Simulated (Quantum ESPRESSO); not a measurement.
# Angle-resolved view of monolayer T-SnS2, part 2 of 5

Aim: the bands that angle-resolved photoemission would see on monolayer T-SnS2, and the vacuum level.

Quantum ESPRESSO 7.5; DFT, PBEsol, plane waves, ultrasoft GBRV pseudopotentials, scalar-relativistic (the session's first sound run).

So far, gap on the k-mesh (eV): step 2 (relaxation) 1.54.

**3. Self-consistent run**

The self-consistent run comes first.

scf.in

```
&control
  calculation = 'scf'
  prefix = 'pes'
  outdir = './tmp'
  pseudo_dir = './pp'
  tprnfor = .true.
/
&system
  ibrav = 0
  nat = 3
  ntyp = 2
  ecutwfc = 40.0
  ecutrho = 200.0
  occupations = 'smearing'
  nbnd = 21
  smearing = 'fd'
  degauss = 0.00147
/
&electrons
  conv_thr = 1.8e-08
  mixing_beta = 0.3
  electron_maxstep = 120
  mixing_mode = 'local-TF'
/
ATOMIC_SPECIES
S 32.0600 s_pbesol_v1.4.uspp.F.UPF
Sn 118.7100 sn_pbesol_v1.4.uspp.F.UPF
CELL_PARAMETERS angstrom
 3.638999790 0.000000000 0.000000000
 -1.819499890 3.151464790 0.000000000
 0.000000000 0.000000000 17.933998960
ATOMIC_POSITIONS crystal
S 0.333333330 0.666666670 0.582061750
Sn 0.000000000 0.000000000 0.500000000
S 0.666666670 0.333333330 0.417938250
K_POINTS automatic
12 12 1 0 0 0
```

The run is started by

```bash
$ OMP_NUM_THREADS=1 mpirun -n 4 pw.x -nk 4 -in scf.in > scf.out
```

Output:

```text
[banner, memory and clock lines left out]
Program PWSCF v.7.5 starts

          URL

     Message from routine setup:
     using ibrav=0 with symmetry is DISCOURAGED, use correct ibrav instead

     G-vector sticks info

     bravais-lattice index     =            0
     lattice parameter (alat)  =       6.8767  a.u.
     unit-cell volume          =    1387.9321 (a.u.)^3
     number of atoms/cell      =            3
     number of atomic types    =            2
     number of electrons       =        26.00
     number of Kohn-Sham states=           21
     kinetic-energy cutoff     =      40.0000  Ry
     charge density cutoff     =     200.0000  Ry
     scf convergence threshold =      1.8E-08
     mixing beta               =       0.3000
     number of iterations used =            8  local-TF  mixing
     Exchange-correlation= SLA  PW   PSX  PSC
                           (   1   4  10   8   0   0   0)

     celldm(1)=   6.876713  celldm(2)=   0.000000  celldm(3)=   0.000000
     celldm(4)=   0.000000  celldm(5)=   0.000000  celldm(6)=   0.000000

     crystal axes: (cart. coord. in units of alat)
               a(1) = (   1.000000   0.000000   0.000000 )
               a(2) = (  -0.500000   0.866025   0.000000 )
               a(3) = (   0.000000   0.000000   4.928277 )

     reciprocal axes: (cart. coord. in units 2 pi/alat)
               b(1) = (  1.000000  0.577351 -0.000000 )
               b(2) = (  0.000000  1.154701  0.000000 )
               b(3) = (  0.000000 -0.000000  0.202911 )

     PseudoPot. # 1 for S  read from file:
     ./pp/s_pbesol_v1.4.uspp.F.UPF
     Pseudo is Ultrasoft + core correction, Zval =  6.0
     Generated by new atomic code, or converted to UPF format
     Using radial grid of  907 points,  6 beta functions with:
                l(1) =   0
                l(2) =   0
                l(3) =   1
                l(4) =   1
                l(5) =   2
                l(6) =   2
     Q(r) pseudized with  8 coefficients,  rinner =    1.300   1.300   1.300
                                                       1.300   1.300

     PseudoPot. # 2 for Sn read from file:
     ./pp/sn_pbesol_v1.4.uspp.F.UPF
     Pseudo is Ultrasoft + core correction, Zval = 14.0
     Generated by new atomic code, or converted to UPF format
     Using radial grid of  891 points,  6 beta functions with:
                l(1) =   0
                l(2) =   0
                l(3) =   1
                l(4) =   1
                l(5) =   2
                l(6) =   2
     Q(r) pseudized with  8 coefficients,  rinner =    1.350   1.350   1.350
                                                       1.350   1.350

     atomic species   valence    mass     pseudopotential
     S                 6.00    32.06000     S ( 1.00)
     Sn               14.00   118.71000     Sn( 1.00)

     12 Sym. Ops., with inversion, found

   Cartesian axes

     site n.     atom                  positions (alat units)
         1        S      tau(   1) = (  -0.0000000   0.5773500   2.8685615  )
         2        Sn     tau(   2) = (   0.0000000   0.0000000   2.4641385  )
         3        S      tau(   3) = (   0.5000000   0.2886750   2.0597155  )

     number of k points=    19  Fermi-Dirac smearing, width (Ry)=  0.0015
                       cart. coord. in units 2pi/alat
        k(    1) = (   0.0000000   0.0000000   0.0000000), wk =   0.0138889
        k(    2) = (   0.0000000   0.0962251   0.0000000), wk =   0.0833333
        k(    3) = (   0.0000000   0.1924502   0.0000000), wk =   0.0833333
        k(    4) = (   0.0000000   0.2886753   0.0000000), wk =   0.0833333
        k(    5) = (   0.0000000   0.3849004   0.0000000), wk =   0.0833333
        k(    6) = (   0.0000000   0.4811254   0.0000000), wk =   0.0833333
        k(    7) = (   0.0000000  -0.5773505   0.0000000), wk =   0.0416667
        k(    8) = (   0.0833333   0.1443376   0.0000000), wk =   0.0833333
        k(    9) = (   0.0833333   0.2405627   0.0000000), wk =   0.1666667
        k(   10) = (   0.0833333   0.3367878   0.0000000), wk =   0.1666667
        k(   11) = (   0.0833333   0.4330129   0.0000000), wk =   0.1666667
        k(   12) = (   0.0833333   0.5292380   0.0000000), wk =   0.1666667
        k(   13) = (   0.1666667   0.2886753   0.0000000), wk =   0.0833333
        k(   14) = (   0.1666667   0.3849004   0.0000000), wk =   0.1666667
        k(   15) = (   0.1666667   0.4811254   0.0000000), wk =   0.1666667
        k(   16) = (   0.1666667   0.5773505   0.0000000), wk =   0.0833333
        k(   17) = (   0.2500000   0.4330129   0.0000000), wk =   0.0833333
        k(   18) = (   0.2500000   0.5292380   0.0000000), wk =   0.1666667
        k(   19) = (   0.3333333   0.5773505   0.0000000), wk =   0.0277778

     Dense  grid:    66345 G-vectors     FFT dimensions: (  32,  32, 160)

     Smooth grid:    47399 G-vectors     FFT dimensions: (  27,  27, 144)

     Initial potential from superposition of free atoms

     starting charge      24.9999, renormalised to      26.0000

     negative rho (up, down):  1.657E-04 0.000E+00
     Starting wfcs are   17 randomized atomic wfcs +    4 random wfcs

     per-process dynamical memory:    54.8 Mb

     Self-consistent Calculation

     iteration #  1     ecut=    40.00 Ry     beta= 0.30
     Davidson diagonalization with overlap
     ethr =  1.00E-02,  avg # of iterations = 10.9

     negative rho (up, down):  1.343E-04 0.000E+00

     total energy              =    -207.15077360 Ry
     estimated scf accuracy    <       0.51822361 Ry

     iteration #  2     ecut=    40.00 Ry     beta= 0.30
     Davidson diagonalization with overlap
     ethr =  1.99E-03,  avg # of iterations =  1.1

     negative rho (up, down):  6.002E-04 0.000E+00

     total energy              =    -206.94561978 Ry
     estimated scf accuracy    <       0.33354391 Ry

     iteration #  3     ecut=    40.00 Ry     beta= 0.30
     Davidson diagonalization with overlap
     ethr =  1.28E-03,  avg # of iterations =  2.4

     negative rho (up, down):  1.158E-03 0.000E+00

     total energy              =    -207.02198417 Ry
     estimated scf accuracy    <       0.01080451 Ry

     iteration #  4     ecut=    40.00 Ry     beta= 0.30
     Davidson diagonalization with overlap
     ethr =  4.16E-05,  avg # of iterations =  9.7

     negative rho (up, down):  3.231E-03 0.000E+00

     total energy              =    -207.02061737 Ry
     estimated scf accuracy    <       0.00571208 Ry

     iteration #  5     ecut=    40.00 Ry     beta= 0.30
     Davidson diagonalization with overlap
     ethr =  2.20E-05,  avg # of iterations =  2.8

     negative rho (up, down):  3.457E-03 0.000E+00

     total energy              =    -207.02009668 Ry
     estimated scf accuracy    <       0.00273351 Ry

     iteration #  6     ecut=    40.00 Ry     beta= 0.30
     Davidson diagonalization with overlap
     ethr =  1.05E-05,  avg # of iterations =  3.8

     negative rho (up, down):  3.792E-03 0.000E+00

     total energy              =    -207.02080994 Ry
     estimated scf accuracy    <       0.00026664 Ry

     iteration #  7     ecut=    40.00 Ry     beta= 0.30
     Davidson diagonalization with overlap
     ethr =  1.03E-06,  avg # of iterations =  5.3

     negative rho (up, down):  3.708E-03 0.000E+00

     total energy              =    -207.02085606 Ry
     estimated scf accuracy    <       0.00011189 Ry

     iteration #  8     ecut=    40.00 Ry     beta= 0.30
     Davidson diagonalization with overlap
     ethr =  4.30E-07,  avg # of iterations =  1.0

     negative rho (up, down):  1.620E-03 0.000E+00

     total energy              =    -207.02079352 Ry
     estimated scf accuracy    <       0.00005148 Ry

     iteration #  9     ecut=    40.00 Ry     beta= 0.30
     Davidson diagonalization with overlap
     ethr =  1.98E-07,  avg # of iterations =  7.9

     negative rho (up, down):  1.180E-03 0.000E+00

     total energy              =    -207.02079356 Ry
     estimated scf accuracy    <       0.00000636 Ry

     iteration # 10     ecut=    40.00 Ry     beta= 0.30
     Davidson diagonalization with overlap
     ethr =  2.45E-08,  avg # of iterations =  3.9

     negative rho (up, down):  1.337E-04 0.000E+00

     total energy              =    -207.02078112 Ry
     estimated scf accuracy    <       0.00001188 Ry

     iteration # 11     ecut=    40.00 Ry     beta= 0.30
     Davidson diagonalization with overlap
     ethr =  2.45E-08,  avg # of iterations =  9.0

     negative rho (up, down):  7.804E-05 0.000E+00

     total energy              =    -207.02078325 Ry
     estimated scf accuracy    <       0.00000054 Ry

     iteration # 12     ecut=    40.00 Ry     beta= 0.30
     Davidson diagonalization with overlap
     ethr =  2.07E-09,  avg # of iterations =  3.6

     negative rho (up, down):  4.936E-05 0.000E+00

     total energy              =    -207.02078230 Ry
     estimated scf accuracy    <       0.00000099 Ry

     iteration # 13     ecut=    40.00 Ry     beta= 0.30
     Davidson diagonalization with overlap
     ethr =  2.07E-09,  avg # of iterations =  2.9

     negative rho (up, down):  4.379E-05 0.000E+00

     End of self-consistent calculation

          k = 0.0000 0.0000 0.0000 (  5841 PWs)   bands (ev):

   -23.1623 -23.1623 -23.1152 -23.0873 -23.0873 -16.0402 -14.1973  -7.4112
    -3.3417  -2.9282  -2.9282  -2.5314  -2.5314   0.0549   1.3238   2.9785
     2.9785   3.9026   4.0777   4.9269   6.1908

          k = 0.0000 0.0962 0.0000 (  5864 PWs)   bands (ev):

   -23.1668 -23.1578 -23.1118 -23.0905 -23.0872 -15.9610 -14.1375  -7.4256
    -3.5449  -3.2944  -3.1675  -2.8452  -2.4584   0.3677   1.7446   2.8333
     3.1594   4.0671   4.1453   5.0803   6.0308

          k = 0.0000 0.1925 0.0000 (  5902 PWs)   bands (ev):

   -23.1804 -23.1465 -23.1046 -23.0958 -23.0856 -15.7272 -13.9717  -7.5230
    -4.6234  -3.6080  -3.5588  -3.2036  -2.4405   0.5725   2.2113   3.2136
     3.5875   4.2789   4.5002   5.3798   5.5780

          k = 0.0000 0.2887 0.0000 (  5904 PWs)   bands (ev):

   -23.2010 -23.1347 -23.1113 -23.0843 -23.0796 -15.3530 -13.7435  -7.8591
    -5.5826  -4.2153  -4.0572  -3.0834  -2.5095   0.1662   2.4688   3.7395
     3.9943   4.5479   5.0634   5.2331   5.9417

          k = 0.0000 0.3849 0.0000 (  5944 PWs)   bands (ev):

   -23.2227 -23.1284 -23.1203 -23.0695 -23.0681 -14.8740 -13.5359  -8.4695
    -6.2705  -4.5476  -4.4268  -2.9916  -2.6064  -0.3729   2.4611   3.6999
     4.1898   4.6005   5.3876   5.9286   6.4808

          k = 0.0000 0.4811 0.0000 (  5936 PWs)   bands (ev):

   -23.2390 -23.1266 -23.1265 -23.0584 -23.0567 -14.3758 -13.4625  -9.0440
    -6.7423  -4.6662  -4.5775  -2.9692  -2.6826  -0.7633   2.3308   3.6372
     4.1957   4.2255   6.2039   6.7707   7.3069

          k = 0.0000-0.5774 0.0000 (  5934 PWs)   bands (ev):

   -23.2450 -23.1288 -23.1263 -23.0544 -23.0521 -14.1008 -13.5113  -9.2707
    -6.9220  -4.7487  -4.5428  -2.9800  -2.7109  -0.9012   2.2684   3.7414
     3.8877   4.2221   7.1191   7.2580   7.5531

          k = 0.0833 0.1443 0.0000 (  5865 PWs)   bands (ev):

   -23.1747 -23.1514 -23.1053 -23.0959 -23.0861 -15.8044 -14.0246  -7.4801
    -4.1185  -3.9919  -3.2504  -2.8420  -2.6671   0.6274   2.2848   2.7776
     3.5102   4.2965   4.3327   5.3479   5.6478

          k = 0.0833 0.2406 0.0000 (  5918 PWs)   bands (ev):

[...]
3.7740   4.5921   4.8256   5.2993   5.7914

          k = 0.0833 0.3368 0.0000 (  5922 PWs)   bands (ev):

[...]
3.9525   4.6999   5.2569   5.6454   6.2183

          k = 0.0833 0.4330 0.0000 (  5962 PWs)   bands (ev):

[...]
4.0773   4.4863   5.8577   6.4210   6.9146

          k = 0.0833 0.5292 0.0000 (  5945 PWs)   bands (ev):

[...]
4.0149   4.1297   6.7488   7.2825   7.6793

          k = 0.1667 0.2887 0.0000 (  5929 PWs)   bands (ev):

[...]
3.8960   4.8158   5.2252   5.6194   5.8813

          k = 0.1667 0.3849 0.0000 (  5953 PWs)   bands (ev):

[...]
4.2535   4.8045   5.6766   6.1398   6.2792

          k = 0.1667 0.4811 0.0000 (  5948 PWs)   bands (ev):

[...]
4.3147   4.5713   6.4416   7.0137   7.0772

          k = 0.1667 0.5774 0.0000 (  5933 PWs)   bands (ev):

   -23.2251 -23.1453 -23.1163 -23.0640 -23.0567 -13.9309 -13.4621  -9.3393
    -6.6696  -5.5960  -4.8509  -3.2054  -2.9357  -0.0903   3.3478   3.7349
     4.2065   4.4324   7.2217   7.2377   7.6807

          k = 0.2500 0.4330 0.0000 (  5947 PWs)   bands (ev):

   -23.2103 -23.1542 -23.1060 -23.0840 -23.0538 -14.2251 -13.3757  -9.0724
    -6.4056  -5.7489  -4.8288  -3.5065  -2.7872   0.3124   3.2516   3.9694
     4.5990   5.5675   5.5718   6.4641   6.8987

          k = 0.2500 0.5292 0.0000 (  5940 PWs)   bands (ev):

   -23.2064 -23.1635 -23.1028 -23.0777 -23.0577 -13.8325 -13.4247  -9.3892
    -6.3965  -5.9627  -5.2696  -3.3200  -2.9366   0.2260   3.4925   3.8122
     4.8103   5.3803   6.6462   7.0134   7.1545

          k = 0.3333 0.5774 0.0000 (  5907 PWs)   bands (ev):

   -23.1855 -23.1855 -23.0882 -23.0882 -23.0606 -13.5597 -13.5597  -9.4968
    -6.1240  -6.1240  -5.7089  -3.1259  -3.1259   0.2622   3.6879   3.6879
     5.1576   6.0995   6.7308   6.7308   7.0259

     the Fermi energy is    -1.9086 ev

!    total energy              =    -207.02078252 Ry
     estimated scf accuracy    <          7.8E-09 Ry
     smearing contrib. (-TS)   =      -0.00000000 Ry
     internal energy E=F+TS    =    -207.02078252 Ry

     The total energy is F=E-TS. E is the sum of the following terms:
     one-electron contribution =    -771.76381749 Ry
     hartree contribution      =     392.50752564 Ry
     xc contribution           =     -59.34287202 Ry
     ewald contribution        =     231.57838135 Ry

     convergence has been achieved in  13 iterations

     negative rho (up, down):  4.379E-05 0.000E+00

     Forces acting on atoms (cartesian axes, Ry/au):

     atom    1 type  1   force =     0.00000000    0.00000000    0.00210984
     atom    2 type  2   force =     0.00000000    0.00000000    0.00000000
     atom    3 type  1   force =    -0.00000000   -0.00000000   -0.00210984

     Total force =     0.002984     Total SCF correction =     0.000051

     XML data file, charge density, pseudopotentials, collected wavefunctions

                                        0.00s GPU  (     369 calls)
```

The job ended after 19 s (4 MPI ranks of AMD EPYC 7R13 (Zen 3), shared host; 75 s of CPU time).

This step gave:

- free energy: -2816.6612 eV
- Fermi energy: -1.909 eV
- gap on the k-mesh: 1.539 eV

**4. Planar potential and vacuum level**

pp.x writes the bare plus Hartree potential and average.x takes its planar mean, whose flat part in the vacuum is the vacuum level.

pp.in

```
&inputpp
  prefix = 'pes'
  outdir = './tmp'
  filplot = 'v.dat'
  plot_num = 11
/
```

average.in

```
1
v.dat
1.0
400
3
3.779
```

The run is started by

```bash
$ OMP_NUM_THREADS=1 pp.x -in pp.in > pp.out
$ OMP_NUM_THREADS=1 average.x < average.in > average.out
```

Output:

```text
[banner, memory and clock lines left out]
Program POST-PROC v.7.5 starts

          URL

     ./tmp/pes.save/

     IMPORTANT: XC functional enforced from input :
     Exchange-correlation= PBESOL
                           (   1   4  10   8   0   0   0)
     Any further DFT definition will be discarded
     Please, verify this is what you really want

     G-vector sticks info

     negative rho (up, down):  4.379E-05 0.000E+00

     Calling punch_plot, plot_num =  11
     Writing data to file  v.dat
     Message from routine chdens:
     namelist plot not found or invalid, exiting
```

Wall time 3.1 s (1 MPI rank).

Numbers from this step:

- ionisation potential, upper face: 6.753 eV
- upper vacuum level less the lowest empty level (Kohn–Sham affinity): 5.214 eV
- ionisation potential, lower face: 6.753 eV

From the valence-band maximum. Table of planar mean, electrostatic potential by z:

z (Å), planar mean, electrostatic potential (eV) and a bar from the least value:
```
        0        6.8 ##############################
        1        6.8 ##############################
        2        6.8 ##############################
        3        6.8 ##############################
        4        6.8 ##############################
        5        6.7 ##############################
        6        6.4 #############################
        7       -1.3 #################
        8       -5.2 ###########
        9      -12.3 
       10       -5.8 ##########
       11        0.0 ###################
       12        6.5 ##############################
       13        6.7 ##############################
       14        6.8 ##############################
       15        6.8 ##############################
       16        6.8 ##############################
       17        6.8 ##############################
```

[end of part 2 of 5]

[Logs are printed without paths, hosts, clocks, repeated set-up lines and the standing remarks that a program may print on its own settings, such as how far it seeks lower states.]

[Hosts, paths, dates, database ids (printed as entryN), source tags and the programs' standing remarks are cut or masked in the printed files.]

[Maps of the electrostatic potential energy from the unnamed code leave out the sawtooth potential of an applied field or a dipole correction, so their vacuum need not be flat; work functions include it.]
